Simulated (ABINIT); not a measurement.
# Na2H6Pt (Fm-3m): one start, several treatments of the self-energy, part 3 of 3

Wanted: the gap of Na2H6Pt (Fm-3m) under several approximations, with cost.

ABINIT 10.8.3.22 (patched build); PBEsol and many-body steps on it, plane waves. Known limits of the many-body steps: not at the basis limit; no spin polarisation; d states lean on the start; no spin-orbit coupling; coarse k mesh.

So far. Step 10 (One-shot Hartree-Fock): Against G0W0 in ABINIT (2×2×2 mesh, 93 bands, screening to 122.5 eV, Godby-Needs plasmon pole), the gap moves by +4.814 eV. Step 12 (G0W0, contour deformation): Against G0W0 in ABINIT (2×2×2 mesh, 93 bands, screening to 122.5 eV, Godby-Needs plasmon pole), the gap moves by −0.103 eV.

## 13. Screening, 2×2×2 mesh, 93 bands, screening to 122.5 eV

This step: RPA screening on PBEsol, plane waves, norm-conserving pseudopotentials.

run.abi

```
acell 3*1.0 Angstrom
rprim 
  0.000000000000 3.629315950000 3.629315950000
  3.629315950000 0.000000000000 3.629315950000
  3.629315950000 3.629315950000 0.000000000000
ntypat 3
znucl 11 1 78
natom 9
typat 1 1 2 2 2 2 2 2 3
xred 
  0.750000000000 0.750000000000 0.750000000000
  0.250000000000 0.250000000000 0.250000000000
  0.774464350000 0.774464350000 0.225535650000
  0.225535650000 0.774464350000 0.225535650000
  0.774464350000 0.225535650000 0.225535650000
  0.225535650000 0.225535650000 0.774464350000
  0.774464350000 0.225535650000 0.774464350000
  0.225535650000 0.774464350000 0.774464350000
  0.000000000000 0.000000000000 0.000000000000
pp_dirpath "pseudos"
pseudos "Na.upf, H.upf, Pt.upf"
ecut 38
ngkpt 2 2 2
nshiftk 1
shiftk 0 0 0
kptopt 1
chksymbreak 0
istwfk *1
occopt 1
irdwfk 1
optdriver 3
nband 93
ecuteps 4.5
inclvkb 2
awtr 1
symchi 1
gwcalctyp 1
nfreqre 0
nfreqim 16
indata_prefix "in"
outdata_prefix "out"
tmpdata_prefix "tmp"
```

Launch:

```sh
> abinit run.abi > log
```

Numbers of over 12 decimals in the logs are rounded to 6 here.

The log of the run:

```text
.Version 10.8.3.22 of ABINIT. v10.8.2 released Aug 2026.

 Symmetries : space group Fm -3 m (#225); Bravais cF (face-center cubic)
[... echo of the input left out ...]
== DATASET  1 ==================================================================
-   mpi_nproc: 1, omp_nthreads: -1 (-1 if OMP is not activated)

--- !DatasetInfo
iteration_state: {dtset: 1, }
dimensions: {natom: 9, nkpt: 3, mband: 93, nsppol: 1, nspinor: 1, nspden: 1, mpw: 7239, }
cutoff_energies: {ecut:  38.0, pawecutdg:  -1.0, }
[...]
No. of calculated frequencies >  15, stop printing
 For q-point:  0.000010 0.000020 0.000030
  dielectric constant =   3.9094
  dielectric constant without local fields =   4.8767

  Average fulfillment of the sum rule on Im[epsilon] for q-point    1 :     46.47  [%]
[... wings left out ...]
  q-point number  2        q = ( 0.500000, 0.000000, 0.000000) [r.l.u.]
--------------------------------------------------------------------------------
[... chi0 elements left out ...]
  [... further frequencies ...]

 No. of calculated frequencies >  15, stop printing
  Average fulfillment of the sum rule on Im[epsilon] for q-point    2 :     53.09  [%]

 [... 1 further q-points ...]
```

It took 61 s on 1 MPI rank of Arm Neoverse V1, shared host; peak memory 0.44 GiB.

Numbers from this step:

| Quantity | Value |
| --- | --- |
| ε∞ with local fields, on this mesh, along the program's q direction | 3.909 |
| the same without local fields | 4.877 |
| plasma frequency | 24.61 eV |
| plane waves in the screening matrix | 283 |

## 14. G0W0, analytic continuation

This step: G0W0 on PBEsol, plane waves, norm-conserving pseudopotentials.

Changes to run.abi since step 13:

```diff
@@ -30,11 +30,20 @@
 irdwfk 1
-optdriver 3
+optdriver 4
 nband 93
+gwcalctyp 1
+ecutsigx 38
+symsigma 1
+nkptgw 3
+kptgw 
+  0.5000000000 0.0000000000 0.0000000000
+  0.5000000000 0.5000000000 0.0000000000
+  0.0000000000 0.0000000000 0.0000000000
+bdgw 
+  20 23
+  20 23
+  19 24
 ecuteps 4.5
-inclvkb 2
-awtr 1
-symchi 1
-gwcalctyp 1
-nfreqre 0
-nfreqim 16
+irdscr 1
+nomegasi 12
+omegasimax 25 eV
 indata_prefix "in"
```

Launch:

```sh
> abinit run.abi > log
```

The log of the run:

```text
.Version 10.8.3.22 of ABINIT. v10.8.2 released Aug 2026.

 Symmetries : space group Fm -3 m (#225); Bravais cF (face-center cubic)
[... echo of the input left out ...]
== DATASET  1 ==================================================================
-   mpi_nproc: 1, omp_nthreads: -1 (-1 if OMP is not activated)

--- !DatasetInfo
iteration_state: {dtset: 1, }
dimensions: {natom: 9, nkpt: 3, mband: 93, nsppol: 1, nspinor: 1, nspden: 1, mpw: 7239, }
cutoff_energies: {ecut:  38.0, pawecutdg:  -1.0, }
[...]
Minimum direct gap =   6.5384 [eV], located at k-point      :   0.5000  0.5000  0.0000
   Fundamental gap    =   5.7022 [eV], Top of valence bands at :   0.5000  0.0000  0.0000
                                       Bottom of conduction at :   0.5000  0.5000  0.0000

== END DATASET(S) ==============================================================
================================================================================

 -outvars: echo values of variables after computation  --------
           etotal      0.0000000000E+00
            nband          93
             nkpt           3
          spgroup         225
 [... the other variables as echoed above ...]

 Calculation completed.
```

It took 27 s on 1 MPI rank; peak memory 0.44 GiB.

Numbers from this step:

| Property | Result |
| --- | --- |
| G0W0 gap on the points computed | 5.703 eV |
| starting gap on the mesh | 3.477 eV |
| k of the valence top | 0.5, 0, 0 |
| k of the conduction bottom | 0.5, 0.5, 0 |
| least direct G0W0 gap on the computed points | 6.539 eV |

Against G0W0 in ABINIT (2×2×2 mesh, 93 bands, screening to 122.5 eV, Godby-Needs plasmon pole), the gap moves by +0.047 eV.

## 15. The runs together

Times are wall times on 1 MPI rank of Arm Neoverse V1, shared host, good to a factor of about two. A run's time includes the screening step that it read.

| run | mesh | bands | screening cutoff (eV) | DFT gap (eV) | gap on the mesh (eV) | direct (eV) | ε∞ used | time |
| --- | --- | --- | --- | --- | --- | --- | --- | --- |
| G0W0, Godby-Needs plasmon pole | 2×2×2 | 93 | 122.5 | 3.477 | 5.656 | 6.503 | 3.91 | 63 s |
| G0W0, Hybertsen-Louie plasmon pole | 2×2×2 | 93 | 122.5 | 3.477 | 6.008 | 6.885 | 3.91 | 62 s |
| G0W0, von der Linden-Horsch plasmon pole | 2×2×2 | 93 | 122.5 | 3.477 | 5.898 | 6.780 | 3.91 | 50 s |
| G0W0, Engel-Farid plasmon pole | 2×2×2 | 93 | 122.5 | 3.477 | 5.736 | 6.585 | 3.91 | 50 s |
| one-shot SEX | 2×2×2 | 93 | 122.5 | 3.477 | 5.621 | 6.750 | 3.91 | 44 s |
| one-shot COHSEX | 2×2×2 | 93 | 122.5 | 3.477 | 6.431 | 7.222 | 3.91 | 44 s |
| one-shot Hartree-Fock | 2×2×2 | - | - | 3.477 | 10.470 | 11.372 | - | 6.3 s |
| G0W0, contour deformation | 2×2×2 | 93 | 122.5 | 3.477 | 5.553 | 6.388 | 3.94 | 62 s |
| G0W0, analytic continuation | 2×2×2 | 93 | 122.5 | 3.477 | 5.703 | 6.539 | 3.91 | 88 s |

## 16. Summary of results

| Property | Result |
| --- | --- |
| G0W0, Godby-Needs plasmon pole | 5.656 eV |
| G0W0, Hybertsen-Louie plasmon pole | 6.008 eV |
| G0W0, von der Linden-Horsch plasmon pole | 5.898 eV |
| G0W0, Engel-Farid plasmon pole | 5.736 eV |
| one-shot SEX | 5.621 eV |
| one-shot COHSEX | 6.431 eV |
| one-shot Hartree-Fock | 10.470 eV |
| G0W0, contour deformation | 5.553 eV |
| G0W0, analytic continuation | 5.703 eV |
| known limits | not at the basis limit; no spin polarisation; d states lean on the start; no spin-orbit coupling; coarse k mesh |

In words: G0W0, Hybertsen-Louie plasmon pole: +0.352 eV against G0W0, Godby-Needs plasmon pole. G0W0, von der Linden-Horsch plasmon pole: +0.242 eV against G0W0, Godby-Needs plasmon pole. G0W0, Engel-Farid plasmon pole: +0.080 eV against G0W0, Godby-Needs plasmon pole. One-shot SEX: −0.035 eV against G0W0, Godby-Needs plasmon pole. One-shot COHSEX: +0.775 eV against G0W0, Godby-Needs plasmon pole. One-shot Hartree-Fock: +4.814 eV against G0W0, Godby-Needs plasmon pole. G0W0, contour deformation: −0.103 eV against G0W0, Godby-Needs plasmon pole. G0W0, analytic continuation: +0.047 eV against G0W0, Godby-Needs plasmon pole. Bare exchange alone opens the gap to 10.47 eV; against G0W0, correlation takes back 4.81 eV. Static COHSEX lies above G0W0: it lacks the factor Z and overstates the Coulomb hole of the filled states. Bands and cutoff are finite, so the gap is not at the basis limit. The miss can reach some tenths of an eV and take either sign; the mesh is an error of its own. The 2×2×2 mesh is coarse for this cell, which bears on the long-range parts of exchange and screening. The runs have no spin polarisation. For a closed low-spin shell that is the natural state; where a d or f shell is open it is a constraint, and the gap is then not the crystal's own. With d states at the gap, one-shot GW leans hard on its start. The many-body steps are scalar-relativistic: spin-orbit coupling is not in them.

[Paths, hosts, dates, memory and timing lines, banners, echoed tables and standing remarks are left out of the program output.]

[Logs are printed without paths, hosts, clocks, repeated set-up lines and the standing remarks that a program may print on its own settings, such as how far it seeks lower states.]

[Runs of the session that timed out or met a known fault of the program may be left out.]

[Hosts, paths, dates, database ids (printed as entryN), source tags and the programs' standing remarks are cut or masked in the printed files.]

[G0W0 gaps are taken among the corrected bands and points alone; a level outside them can change the order at an edge.]

[Where the unnamed code stands beside ABINIT at settings called matched, ABINIT's density can come from a denser mesh and the files from another edition; pairs whose starting gaps differed by over 0.03 eV were left out, so agreement reads better than it is.]
